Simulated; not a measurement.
## Ba_Sn (0) in a 64-atom cell of BaSnF6 (R-3)

One charge state (0) of a antisite in BaSnF6 (R-3), run in a cell of 64 host atoms with 1 Sn taken out and 1 Ba put in.

Method: plane-wave PAW DFT, PBEsol and LDA; relaxation and single points of a defect supercell.

## (1) The structure

The cell holds 64 atoms: 9 Ba, 7 Sn and 48 F. Cell: a = 9.874 Å, b = 9.874 Å, c = 9.874 Å, α = 97.5°, β = 97.5°, γ = 97.5°. It derives from BaSnF6 (space group R-3). Nearest the centre at fractional (0.750, 0.750, 0.750): Ba58 at 0.00 Å, F61 at 1.98 Å, F63 at 1.98 Å, F62 at 1.98 Å, F59 at 1.98 Å, F60 at 1.98 Å, F64 at 1.98 Å, F52 at 3.65 Å.

Coordinates:

```xyz
64
Lattice="7.4210 4.2845 4.9054 -7.4210 4.2845 4.9054 0.0000 -8.5691 4.9054" Properties=species:S:1:pos:R:3 pbc="T T T"
Ba    0.0000    0.0000    0.0000
Sn    0.0000    0.0000    3.6791
F     0.3280   -1.5173    2.4463
F     1.1500    1.0427    2.4463
F     1.4780   -0.4746    4.9118
F    -1.1500   -1.0427    4.9118
F    -0.3280    1.5173    4.9118
F    -1.4780    0.4746    2.4463
Ba    0.0000   -4.2845    2.4527
Sn    0.0000   -4.2845    6.1318
F     0.3280   -5.8018    4.8990
F     1.1500   -3.2418    4.8990
F     1.4780   -4.7591    7.3646
F    -1.1500   -5.3272    7.3646
F    -0.3280   -2.7673    7.3646
F    -1.4780   -3.8100    4.8990
Ba   -3.7105    2.1423    2.4527
Sn   -3.7105    2.1423    6.1318
F    -3.3825    0.6250    4.8990
F    -2.5605    3.1850    4.8990
F    -2.2325    1.6677    7.3646
F    -4.8605    1.0996    7.3646
F    -4.0385    3.6596    7.3646
F    -5.1885    2.6168    4.8990
Ba   -3.7105   -2.1423    4.9054
Sn   -3.7105   -2.1423    8.5845
F    -3.3825   -3.6596    7.3518
F    -2.5605   -1.0996    7.3518
F    -2.2325   -2.6168    9.8173
F    -4.8605   -3.1850    9.8173
F    -4.0385   -0.6250    9.8173
F    -5.1885   -1.6677    7.3518
Ba    3.7105    2.1423    2.4527
Sn    3.7105    2.1423    6.1318
F     4.0385    0.6250    4.8990
F     4.8605    3.1850    4.8990
F     5.1885    1.6677    7.3646
F     2.5605    1.0996    7.3646
F     3.3825    3.6596    7.3646
F     2.2325    2.6168    4.8990
Ba    3.7105   -2.1423    4.9054
Sn    3.7105   -2.1423    8.5845
F     4.0385   -3.6596    7.3518
F     4.8605   -1.0996    7.3518
F     5.1885   -2.6168    9.8173
F     2.5605   -3.1850    9.8173
F     3.3825   -0.6250    9.8173
F     2.2325   -1.6677    7.3518
Ba    0.0000    4.2845    4.9054
Sn    0.0000    4.2845    8.5845
F     0.3280    2.7673    7.3518
F     1.1500    5.3272    7.3518
F     1.4780    3.8100    9.8173
F    -1.1500    3.2418    9.8173
F    -0.3280    5.8018    9.8173
F    -1.4780    4.7591    7.3518
Ba    0.0000    0.0000    7.3582
Ba    0.0000    0.0000   11.0372
F     0.3280   -1.5173    9.8045
F     1.1500    1.0427    9.8045
F     1.4780   -0.4746   12.2700
F    -1.1500   -1.0427   12.2700
F    -0.3280    1.5173   12.2700
F    -1.4780    0.4746    9.8045
```

Screening for the image-charge correction: ε∞ = (2.44, 2.44, 2.55), ε0 = (10.54, 10.54, 10.08), from a response run on this crystal (DFPT, PBEsol) at that run's own cell.

The cell's shortest repeat is 9.9 Å.

Spin is on, and the cell's moment is fixed at 2 μB.

## (2) Geometry, PBEsol

Random displacements of about 0.05 Å break the site symmetry at the start, so that the relaxation can reach a distorted minimum if there is one. Forces are taken at one point at (¼, ¼, ¼). The moment is locked at 2 μB to get this spin state; other moments, where tried, are runs of their own.

Contents of q0_M2.relax/input.yaml:

```yaml
crystal:
  lattice:
    - [3.71051528, 2.14226698, 2.45272063]
    - [-3.71051528, 2.14226698, 2.45272063]
    - [0.0, -4.28453401, 2.45272058]
  atoms:
    - { symbol: Ba, position: [0.0, 0.0, 0.0] }
    - { symbol: Sn, position: [0.5, 0.5, 0.5] }
    - { symbol: F, position: [0.25862019, 0.17021854, 0.56854978] }
    - { symbol: F, position: [0.56854978, 0.25862019, 0.17021854] }
    - { symbol: F, position: [0.82978146, 0.43145022, 0.74137981] }
    - { symbol: F, position: [0.43145022, 0.74137981, 0.82978146] }
    - { symbol: F, position: [0.74137981, 0.82978146, 0.43145022] }
    - { symbol: F, position: [0.17021854, 0.56854978, 0.25862019] }
  supercell: [2, 2, 2]
  defects: [{ substitution: { at: 57, symbol: Ba } }]
basis:
  ecutwfc: 420
  xc_grid: 2
hamiltonian:
  xc: pbesol
kpoints:
  mp_grid: { grid: [1, 1, 1], shift: [0.25, 0.25, 0.25] }
magnetization:
  spin_polarized: true
  initial_magnetization: 2
  spin_locking: { lock_magnetization: hard }
scf:
  occupations: { method: fixed }
  max_iter: 100
output:
  forces: true
  charged_corrections:
    epsilon: [2.44, 2.44, 2.55]
    static_epsilon: [10.54, 10.54, 10.08]
relax:
  f_tol: 0.02
  max_steps: 80
  random_displacement: { amplitude: 0.05, seed: 6412 }
checkpoint:
  write: "../q0_M2.relax.run"
  compress: false
  write_wavefunctions: true
  write_every: 100000
```

Started as:

```sh
$ dft run input.yaml --threads 4 --pin off --max-ram 7536MiB --backend cpu --events-out ev --progress --plain --runs-dir out
```

Numbers of over 12 decimals in the logs are rounded to 6 here.

What it wrote:

```text
[... repeated set-up lines and file paths are left out, and long positions are rounded to six places ...]
Engine: dft, aarch64-unknown-linux-gnu
Pseudopotentials: kind: paw
Pseudopotential: Ba, paw, valence charge 10, recommended cutoff 420 eV (normal), Ba.paw
Pseudopotential: Sn, paw, valence charge 14, recommended cutoff 420 eV (normal), Sn.paw
Pseudopotential: F, paw, valence charge 7, recommended cutoff 420 eV (normal), F.paw
Functional definition: PBEsol
  exchange = pbesol_x
  correlation = pbesol_c
Crystal: 64 atoms, lattice volume = 935.830 Å³
Basis set: ecut = 420 eV, 18341 PW (Γ), exchange–correlation on 144×144×144 points (8 copies of the dense FFT grid, shifted against one another)
Bands: 327, of which v1, the nominal top of the filled ones, is band 262 counted from 1 (261 counted from 0)
Symmetry: 1 space group operations
k-points: 1
Non-local potential: Ba, projectors of the file, l = 0: 3, l = 1: 2, l = 2: 2, l = 3: 2
Non-local potential: Sn, projectors of the file, l = 0: 2, l = 1: 2, l = 2: 2, l = 3: 2
Non-local potential: F, projectors of the file, l = 0: 2, l = 1: 2, l = 2: 1
PAW form: soft (Blöchl's): semilocal exchange-correlation on the pseudo side does not see the compensation charge
PAW frozen core: Ba, regenerated for the run's functional, and the local potential with it (the file was generated under x = pbe(κ = 0.804, μ = 0.219515), c = pbe(β = 0.066725))
PAW frozen core: Sn, regenerated for the run's functional, and the local potential with it (the file was generated under x = pbe(κ = 0.804, μ = 0.219515), c = pbe(β = 0.066725))
PAW frozen core: F, regenerated for the run's functional, and the local potential with it (the file was generated under x = pbe(κ = 0.804, μ = 0.219515), c = pbe(β = 0.066725))
PAW one-centre angular grid: Ba, 194 points (default); XC on 64 Gauss nodes
PAW one-centre angular grid: Sn, 590 points (default); XC on 64 Gauss nodes
PAW one-centre angular grid: F, 110 points (default); XC on 64 Gauss nodes
Initial density: superposition of atomic densities (chi_scale 0.1, normalization cell, long waves kept (reshape's long-wave potential 0.12 eV rms))
Starting moments: Σ|m| = 2 μB on 64 of 64 sites
Initial wavefunctions: pseudopotential atomic-orbital guess
Functional: x = pbesol(κ = 0.804, μ = 0.123457), c = pbesol(β = 0.046)
SCF iter   1: F=—  HF=-132926.460100 eV  |F-HF|=—  |Δ(HF+E_count)|=         —  Δρ=5.97e-2 (↑5.52e-2 ↓5.97e-2)  dr2=1.39e2  dr2_m=6.00e-1  M=2.000 μB ∫|m|=2.131 μB  β_m=0.30  ethr=3.10e-3  ⟨swp⟩=6.0  Hψ=2234  notcnv=0  defer=120
preconditioner: auto → Resta (q_TF=auto, 2.477 Å⁻¹)  ε∞=3.8  [insulator: Δε(μ)=0.014 eV  Ē_g=16.361 eV  n_scr=224 (ndim 8)  ℏωp=27.3 eV  f_vac=0.000  ε∞_Penn≈3.8]
[...]
relax step   2: F+E_penalty+E_count = -132891.44710270 eV  Δ(F+E_penalty+E_count) = -4.446e0 eV  max|allowed force component| = 1.788e0 eV/Å  Δτ_max = 0.1903 Å  (9 SCF iters, dr2 threshold 1.00e-4 eV, accepted)
[...]
relax step   4: F+E_penalty+E_count = -132892.79563136 eV  Δ(F+E_penalty+E_count) = -1.554e-1 eV  max|allowed force component| = 2.337e-1 eV/Å  Δτ_max = 0.2000 Å  (19 SCF iters, dr2 threshold 5.90e-5 eV, accepted)
[...]
Step failed. What follows is not a result of the run: it is the report of the last solve that finished, which converged after 19 SCF iterations.
Magnetization: 2.0000 μB (263.0000 up, 261.0000 down)
Absolute magnetization: 2.1377 μB (∫|ρ↑−ρ↓|, with the PAW one-centre terms)
Spin contamination: 0.0030 ħ² per cell (⟨S²⟩ above its minimum at these occupations)
Per-site moments (μB) at R_I (Å): [(-0.00117683, 1.108337), (6.177906209122316e-6, 0.813963), (0.000480816, 0.815564), [... 61 left out ...]
Free energy (F): -132892.795631 eV
Harris-Foulkes:  -132892.795631 eV  (|F-HF|=1.21e-7)
Internal energy: -132892.795631 eV  (E = F + TS)
E sigma→0 (E₀):  -132892.795631 eV
Fermi energy:    3.702461 (↑ 3.451616, ↓ 3.702461) eV
--- Per-component energies (eV) ---
  E_band       = -2641.047127
  E_kinetic    = 12727.954806
  E_local      = -39230.420978  (includes V_loc(G=0)·N_el)
  E_nonlocal   = 3876.224923
  E_hartree    = 16417.255614
  E_xc         = -7903.886869
  E_vxc        = -6738.097349  (∫ρ·V_xc dr)
  E_paw        = -84102.508788  (= ΣΔE_a)
  E_vpaw       = -6111.325740  (= ΣTr[D̂ρ^β])
  E_aug_tail   = 0.097249  (compensation charges beyond the density's cutoff)
  E_ewald      = -34682.905610
  E_core_change = 5.394023  (= ΣΔE_core)
  E_smearing   = -0.000000  (= −TS)
  E_closure    = 0.000000  (closes the sum)
  Σ components = -132892.795631   (vs F -132892.795631, Δ=0.00e0)
--- Forces (eV/Å), atoms counted from 1 ---
  atom   1  Ba     0.05122626    -0.04305415     0.16007683
  atom   2  Sn     0.01881752     0.02234801    -0.00606140
  [... 29 atoms left out ...]
  atom  32  F     -0.11094349    -0.03402857    -0.00661811
  [... 10 atoms left out ...]
  atom  43  F      0.06110569    -0.09656265    -0.02047154
  [... 8 atoms left out ...]
  atom  52  F      0.08813220     0.11736674    -0.05508416
  [... 5 atoms left out ...]
  atom  58  Ba     0.04214714     0.01219598     0.03686145
  atom  59  F     -0.00297572     0.05519244    -0.06564717
  atom  60  F     -0.00204163    -0.23369376     0.00310113
  atom  61  F     -0.08041473    -0.03366635    -0.12979831
  atom  62  F     -0.08034727     0.16232161    -0.04146937
  atom  63  F     -0.04021125     0.04674713     0.03514141
  atom  64  F      0.13314935     0.06320744     0.11156550
  max |Σ_I F_I| component: 4.43e-5 eV/Å
--- Band table (eV) ---
  k-point 0 ↑: bands = ["-19.6223", "-19.5484", "-19.5350", "-19.5275", [... 319 left out ...] "14.9697", "15.0086", "15.1608", "15.2302"]
  k-point 0 ↓: bands = ["-19.5670", "-19.5445", "-19.5326", "-19.5142", [... 319 left out ...] "14.9790", "15.0241", "15.1592", "15.2403"]
End of that report.
Error: did not converge after 100 iterations: dr2 = 3.76e-1 (threshold 6.18e-6), under the density mixer `msr1`, which `scf.mixing.algorithm: auto` chose by the deck's other keys (type `scf.mixing.algorithm: msr1` to keep it); [...]
```

The job ended after 5.1 min (4 threads of Arm Neoverse V2, shared host; peak memory 3 GiB).

No converged result was reached; the numbers in the log don't describe the system.

The program's message: “Error: did not converge after 100 iterations: dr2 = 3.76e-1 (threshold 6.18e-6), under the density mixer `msr1`, which `scf.mixing.algorithm: auto` chose by the deck's other keys (type `scf.mixing.alg …”

## (3) Geometry

Each atom starts 0.05 Å or so off its site in a random direction: a symmetric start keeps its symmetry, and would miss off-centre moves and Jahn–Teller distortions. Forces are taken at one point at (¼, ¼, ¼). The moment is locked at 2 μB to get this spin state; other moments, where tried, are runs of their own.

The mend: a small smearing, so that levels that cross can share an electron.

q0_M2.relax_smeared/input.yaml, as its differences from q0_M2.relax/input.yaml of step 2:

```diff
@@ -28,3 +28,3 @@
 scf:
-  occupations: { method: fixed }
+  occupations: { method: fermi_dirac, width: 0.01 }
   max_iter: 100
@@ -40,3 +40,3 @@
 checkpoint:
-  write: "../q0_M2.relax.run"
+  write: "../q0_M2.relax_smeared.run"
   compress: false
```

What it wrote:

```text
[...]
Crystal: 64 atoms, lattice volume = 935.830 Å³
Basis set: ecut = 420 eV, 18341 PW (Γ), exchange–correlation on 144×144×144 points (8 copies of the dense FFT grid, shifted against one another)
Bands: 327, of which v1, the nominal top of the filled ones, is band 262 counted from 1 (261 counted from 0)
Symmetry: 1 space group operations
k-points: 1
[...]
Starting moments: Σ|m| = 2 μB on 64 of 64 sites
[...]
SCF iter   1: F=—  HF=-132926.476057 eV  |F-HF|=—  |Δ(HF+E_count)|=         —  Δρ=5.94e-2 (↑5.52e-2 ↓5.94e-2)  dr2=1.39e2  dr2_m=5.24e-1  M=2.000 μB ∫|m|=2.128 μB  β_m=0.30  ethr=3.10e-3  ⟨swp⟩=9.0  Hψ=3706  notcnv=0  defer=94
[...]
spin=Collinear: Kerker preconditioning applied to the charge; magnetization (m = ρ↑ − ρ↓) channel mixes plain (no charge-response kernel on spin).
SCF iter   2: F=—  HF=-132904.787908 eV  |F-HF|=—  |Δ(HF+E_count)|=    2.17e1  Δρ=3.21e-2 (↑2.91e-2 ↓3.21e-2)  dr2=4.41e1  dr2_m=7.91e-1  M=2.000 μB ∫|m|=2.192 μB  β_m=0.42  ethr=3.10e-3  ⟨swp⟩=4.0  Hψ=1211  notcnv=0  defer=114
[...]
SCF iter  17: F=-132887.001679 eV  HF=-132887.001679 eV  |F-HF|=1.19e-7  |Δ(HF+E_count)|=   3.55e-9  Δρ=3.96e-6 (↑2.29e-6 ↓3.96e-6)  dr2=3.29e-7  dr2_m=2.03e-8  M=2.000 μB ∫|m|=2.088 μB  ethr=5.04e-10  ⟨swp⟩=3.0  Hψ=1305  notcnv=0
SCF 1 converged in 17 iterations: F = -132887.001679 eV  dr2 = 3.29e-7
[...]
relax step   1: F+E_penalty+E_count = -132887.00167931 eV  Δ(F+E_penalty+E_count) = +0.000e0 eV  max|allowed force component| = 5.063e0 eV/Å  Δτ_max = 0.0000 Å  (17 SCF iters, dr2 threshold 1.00e-5 eV, accepted)
[...]
relax step   2: F+E_penalty+E_count = -132891.46878597 eV  Δ(F+E_penalty+E_count) = -4.467e0 eV  max|allowed force component| = 1.779e0 eV/Å  Δτ_max = 0.1907 Å  (9 SCF iters, dr2 threshold 1.00e-4 eV, accepted)
relax step   3: F+E_penalty+E_count = -132892.64308120 eV  Δ(F+E_penalty+E_count) = -1.174e0 eV  max|allowed force component| = 6.820e-1 eV/Å  Δτ_max = 0.1983 Å  (12 SCF iters, dr2 threshold 1.00e-4 eV, accepted)
relax step   4: F+E_penalty+E_count = -132892.83297241 eV  Δ(F+E_penalty+E_count) = -1.899e-1 eV  max|allowed force component| = 2.067e-1 eV/Å  Δτ_max = 0.1903 Å  (15 SCF iters, dr2 threshold 5.74e-5 eV, accepted)
relax step   5: F+E_penalty+E_count = -132892.96155600 eV  Δ(F+E_penalty+E_count) = -1.286e-1 eV  max|allowed force component| = 8.180e-2 eV/Å  Δτ_max = 0.1487 Å  (16 SCF iters, dr2 threshold 3.92e-6 eV, accepted)
relax step   6: F+E_penalty+E_count = -132892.96904433 eV  Δ(F+E_penalty+E_count) = -7.488e-3 eV  max|allowed force component| = 2.519e-2 eV/Å  Δτ_max = 0.0412 Å  (16 SCF iters, dr2 threshold 6.14e-7 eV, accepted)
SCF iter   1: F=—  HF=-132892.970245 eV  |F-HF|=—  |Δ(HF+E_count)|=         —  Δρ=9.33e-4 (↑4.22e-4 ↓9.33e-4)  dr2=6.87e-3  dr2_m=1.64e-3  M=2.000 μB ∫|m|=2.127 μB  β_m=0.30  ethr=2.41e-5  ⟨swp⟩=5.0  Hψ=1566  notcnv=0  defer=114
[...]
SCF iter  18: F=-132892.970112 eV  HF=-132892.970112 eV  |F-HF|=2.35e-8  |Δ(HF+E_count)|=   1.03e-8  Δρ=1.54e-6 (↑3.26e-7 ↓1.54e-6)  dr2=3.31e-8  dr2_m=4.92e-9  M=2.000 μB ∫|m|=2.127 μB  ethr=1.91e-11  ⟨swp⟩=3.0  Hψ=1532  notcnv=0
SCF 7 converged in 18 iterations: F = -132892.970112 eV  dr2 = 3.31e-8
relax step   7: F+E_penalty+E_count = -132892.97011185 eV  Δ(F+E_penalty+E_count) = -1.068e-3 eV  max|allowed force component| = 3.308e-3 eV/Å  Δτ_max = 0.0091 Å  (18 SCF iters, accepted)
NSCF: frozen V_eff on 1 k-points
the band table was solved once a step of the walk had ended and its energy, with any forces and stress, was formed, with the checks that follow a solve (2769 applications of the Hamiltonian). They found nothing against the state; [...]
SCF converged after 18 iterations
Stability checked in part: among states of this total moment the steps that led to this state did not find it unstable. No probe was made; neither looks for a lower state of another moment (fixed_total_moment; see scf.lower_state_search)
Magnetization: 2.0000 μB (263.0000 up, 261.0000 down)
Absolute magnetization: 2.1271 μB (∫|ρ↑−ρ↓|, with the PAW one-centre terms)
[...]
Per-site moments (μB) at R_I (Å): [(-0.00119416, 1.122894), (1.3082874459010612e-5, 0.816375), (0.000263403, 0.816431), [... 61 left out ...]
Free energy (F): -132892.970112 eV
[...]
Internal energy: -132892.956250 eV  (E = F + TS)
E sigma→0 (E₀):  -132892.963181 eV
Entropy (-TS):   -0.013862 eV (-0.217 meV/atom)
Fermi energy:    3.836960 (↑ 6.361680, ↓ 3.836960) eV
[...]
--- Forces (eV/Å), atoms counted from 1 ---
  atom   1  Ba    -0.00121940     0.00021451     0.00267868
  atom   2  Sn     0.00069165     0.00001258    -0.00050134
  [... 29 atoms left out ...]
  atom  32  F     -0.00266718    -0.00094840    -0.00123103
  [... 10 atoms left out ...]
  atom  43  F      0.00097604    -0.00270277    -0.00137258
  [... 8 atoms left out ...]
  atom  52  F      0.00086816     0.00313078    -0.00171504
  [... 5 atoms left out ...]
  atom  58  Ba     0.00116171     0.00089972     0.00001394
  atom  59  F     -0.00021987    -0.00126339     0.00021265
  atom  60  F      0.00176641    -0.00128920     0.00114589
  atom  61  F      0.00051396    -0.00184606    -0.00125100
  atom  62  F     -0.00082865     0.00012443    -0.00021969
  atom  63  F      0.00106696     0.00092447    -0.00010350
  atom  64  F     -0.00075363     0.00186517     0.00054546
  max |Σ_I F_I| component: 3.44e-5 eV/Å
--- Band table (eV) ---
[...]
--- Relaxed structure (7 steps of the walk, 7 accepted, 0 SCFs on fresh bases) ---
  F+E_penalty+E_count = -132892.97011185 eV   max|allowed force component| = 3.308e-3 eV/Å
  atoms:
    - { symbol: Ba, position: [0.005409, 0.005575, 0.005631] }
    - { symbol: Sn, position: [0.250014, 0.250307, 0.250250] }
    [... 29 atoms left out ...]
    - { symbol: F, position: [0.078468, 0.782497, 0.636090] }
    [... 10 atoms left out ...]
    - { symbol: F, position: [0.635965, 0.078583, 0.782386] }
    [... 8 atoms left out ...]
    - { symbol: F, position: [0.782304, 0.636154, 0.078742] }
    [... 5 atoms left out ...]
    - { symbol: Ba, position: [0.749936, 0.750436, 0.750184] }
    - { symbol: F, position: [0.602132, 0.546714, 0.767935] }
    - { symbol: F, position: [0.767671, 0.602477, 0.546519] }
    - { symbol: F, position: [0.953663, 0.732648, 0.898068] }
    - { symbol: F, position: [0.732334, 0.898192, 0.953982] }
    - { symbol: F, position: [0.898018, 0.954008, 0.732581] }
    - { symbol: F, position: [0.546172, 0.767898, 0.602301] }
```

Elapsed: 4.8 min, on 4 threads; peak memory 3.4 GiB.

Relaxation path:

```tsv
step	energy less that of the first step (eV)	largest force component (eV/Å)
1	0.0000	5.0634
2	-4.4671	1.7786
3	-5.6414	0.6820
4	-5.8313	0.2067
5	-5.9599	0.0818
6	-5.9674	0.0252
7	-5.9684	0.0033
```

The atoms that moved most (Å, from the sites as typed, ahead of the random displacement, the mean shift of all atoms taken out):

```tsv
atom	dx	dy	dz	length
F64	-0.166	-0.005	-0.406	0.439
F63	-0.086	0.141	0.406	0.438
F62	-0.079	-0.145	0.405	0.438
F60	0.078	0.145	-0.405	0.437
F61	0.164	0.005	0.405	0.437
F59	0.085	-0.140	-0.404	0.436
F21	0.064	0.065	-0.082	0.123
F24	-0.064	-0.065	0.081	0.122
```

The largest force component ends at 0.0033 eV/Å, within the tolerance of 0.02 eV/Å. The energy fell by 5.97 eV, counted from the randomly displaced start.

Neighbours of Ba58 at the end:

```tsv
atom	distance (Å)
F63	2.367
F62	2.367
F64	2.367
F59	2.367
F60	2.367
F61	2.368
F43	3.555
F54	3.556
F29	3.558
F32	3.559
F52	3.560
F47	3.561
```

(Continued in part 2 of 3.)

[Logs are printed without paths, hosts, clocks, repeated set-up lines and the standing remarks that a program may print on its own settings, such as how far it seeks lower states.]

[Hosts, paths, dates, database ids (printed as entryN), source tags and the programs' standing remarks are cut or masked in the printed files.]

[A defect's name tells the site on which it was built; relaxed atoms can leave that site.]

[For some hosts the program warned that the k-mesh of the response run may be too coarse for force constants and the static dielectric constant; such warnings are not shown here.]
